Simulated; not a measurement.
# Irreducible k-points of a 6×6×1 mesh for hexagonal ZnS with 20 atoms in the cell

## What is wanted

The time of a ground-state run is close to proportional to the number of k-points at which the program must solve for the bands. For ZnS in space group P6₃mc with 20 atoms in the cell, we need that number for a Γ-centred 6×6×1 mesh, to budget runs and divide them among processors. Wurtzite has four atoms in its cell; the larger cell here is a long-period stacking of the same layers, and a single division suits a cell that is long along c. Starting structures of one or more of the runs came from the Crystallography Open Database.

| quantity | symbol | value | unit | origin |
| --- | --- | --- | --- | --- |
| divisions along reciprocal vector 1 | n_1 | 6 | – | setting of the run |
| divisions along reciprocal vector 2 | n_2 | 6 | – | setting of the run |
| divisions along reciprocal vector 3 | n_3 | 1 | – | setting of the run |
| order of the point group | ∣P∣ | 12 | – | from the space group |
| order of the group acting on k (point group with k → −k added) | ∣G∣ | 24 | – | from the space group |
| mesh points with k ≡ −k | F(I) | 4 | – | 2 for each even division and 1 for each odd one, multiplied |

## Why symmetry is enough

Let the Hamiltonian be unchanged by a space-group operation that takes r to Rr + τ, and let ψ be a Bloch state of wavevector k and energy E_n(k). The transformed state

φ(r) = ψ(R⁻¹(r − τ))

has the same energy. Under a lattice translation T it obeys

φ(r + T) = exp(ik·R⁻¹T) φ(r) = exp(i(Rk)·T) φ(r)

so it belongs to the wavevector Rk, and

E_n(Rk) = E_n(k)

The shift τ has dropped out: screw axes and glide planes act on k as plain rotations and mirrors. In a non-magnetic crystal time reversal adds

E_n(−k) = E_n(k)

The crystal has no inversion centre, so adding k → −k doubles the point group P to the group G, of order 24.

The mesh points are

k = (m₁/6) b₁ + (m₂/6) b₂, with m₁ and m₂ counted modulo 6

because points that differ by a reciprocal-lattice vector are the same. Every operation of G maps this mesh onto itself.

## The rough division

A point has at most ∣G∣ distinct images, so N/∣G∣ is a lower bound on the number of inequivalent points.

N = n₁ n₂ n₃ = 6 × 6 × 1 = 36

N/∣G∣ = 36/24 = 1.50

## The exact count

Count the pairs (R, k) for which Rk ≡ k. Taken operation by operation, their number is Σ_R F(R), where F(R) is the number of mesh points that R leaves in place. Taken point by point, each k contributes the number of operations that fix it. Equally many operations take k to each of its images, so this number is ∣G∣ divided by the number of images. Summed over one set of equivalent points, it gives ∣G∣. Hence

Σ_R F(R) = ∣G∣ N_irr

N_irr = (1/∣G∣) Σ_R F(R)

which is Burnside's lemma.

To find F, take b₁ and b₂ at 60° to each other. The operations of P then act as follows, with all conditions modulo 6:

- The sixfold rotation sends (m₁, m₂) to (−m₂, m₁ + m₂). Only (0, 0) stays, so F = 1.
- The threefold rotation sends it to (−m₁ − m₂, m₁). This requires m₁ ≡ m₂ and 3m₁ ≡ 0, so F = 3.
- The twofold rotation about c sends it to (−m₁, −m₂). Each index must be 0 or 3, so F = 4.
- One kind of vertical mirror sends it to (m₂, m₁), which requires m₁ ≡ m₂; the other sends it to (m₁ + m₂, −m₂), which requires m₂ ≡ 0. Both give F = 6.

The other twelve operations of G are these and the identity, each multiplied by the horizontal mirror. That mirror reverses only the component of k along c, which is zero throughout this mesh. It therefore fixes every point, and each product has the same F as its partner.

operations of G on this mesh, gathered by kind and by the number of mesh points that each leaves in place (from the rotation matrices in the basis of the cell: F counts the solutions of (Rᵀ − 1)k = integer vector on the mesh):

| kind of operation | number of operations | fixed points F of each | product |
| --- | --- | --- | --- |
| identity | 1 | 36 | 36 |
| mirror | 1 | 36 | 36 |
| mirror | 6 | 6 | 36 |
| twofold rotation | 6 | 6 | 36 |
| inversion | 1 | 4 | 4 |
| twofold rotation | 1 | 4 | 4 |
| sixfold rotoinversion | 2 | 3 | 6 |
| threefold rotation | 2 | 3 | 6 |
| sixfold rotation | 2 | 1 | 2 |
| threefold rotoinversion | 2 | 1 | 2 |

Adding the last column gives

Σ_R F(R) = 168

N_irr = 168/24 = 7

Listing the points confirms this. The representatives (m₁, m₂) and their numbers of equivalent points are (0,0) with 1, (1,0) with 6, (2,0) with 6, (3,0) with 3, (1,1) with 6, (2,2) with 2 and (2,1) with 12. They add up to 36.

The saving against the full mesh, and its share of the ideal factor ∣G∣, are

N/N_irr = 36/7 = 5.14

η = 5.14/24 = 0.21

If time reversal is the only symmetry left, the group has two members, the identity and k → −k, and the lemma gives

N_TR = (N + F(I))/2 = (36 + 4)/2 = 20

| quantity | this estimate | held against | unit | estimate less reference |
| --- | --- | --- | --- | --- |
| irreducible k-points, against the number that the program reduced the mesh to | 7 | 7 (a) | – | 0 |
| rough estimate, against the same number | 1.50 | 7 (a) | – | −5.50 (−79 %) |

(a) Full calculation: unnamed code, DFT, PBE, plane-wave PAW, default files, scalar-relativistic.

## The answer and its doubt

The mesh has 7 inequivalent k-points. The reference is the number to which the program reduced the mesh in a DFT run with the PBE functional, and the two integers agree. The functional plays no part in the count. Both counts apply the same kind of symmetry to the same mesh, so the agreement checks the bookkeeping. It doesn't by itself prove that the program found the full point group: on a single layer, the trigonal group 3m with time reversal would also give 7. The run lists 12 symmetry operations, which settles that point. Given the group and the mesh, the count has no error bar.

The rough division is 79 % too low, and the table shows why. The identity alone contributes 36/24, which is the rough estimate. The horizontal mirror contributes as much again and raises the count to 3. The vertical mirrors and the twofold rotations about in-plane axes together add another 3, and the remaining operations add 1.

A mesh with one layer along c can therefore never reach a saving of 24; its ceiling is 12, however fine the in-plane divisions. For the same reason time reversal saves nothing here while the crystal keeps its full point group: the twofold rotation about c already links k to −k within the layer.

## What would improve on it

The count itself needs no further calculation. Whether 7 points sample the bands of ZnS well enough is a separate question, answered by repeating the run on a denser mesh and watching the quantity of interest. Two layers along c would still leave every point fixed by the horizontal mirror, so the ceiling of 12 would remain.

## Use in planning runs

Seven equal groups of processors, one k-point each, share the work evenly; two to six groups leave some idle for part of the run. This use bears no error in the count. A time budget can bear some tens of per cent, which the rough division misses by far.

The budget must also follow the structure. A displaced atom, or a strain or field that breaks the point group, can raise the count to 20, nearly three times the cost. If magnetic order also removes the link between k and −k, it can rise to the full 36. A relaxed structure that should be hexagonal but reports more than 7 points on this mesh has lost symmetry, perhaps only through rounded coordinates, and should be checked before the long run starts.

Cost of the run (SCF, bands and DOS, PBE, ZnS, 20 atoms, k-mesh 6×6×1, cutoff 420 eV, dense mesh 12×12×2): 1.7 min of wall time on 4 threads of Intel Xeon Platinum 8559C (Emerald Rapids), shared host.
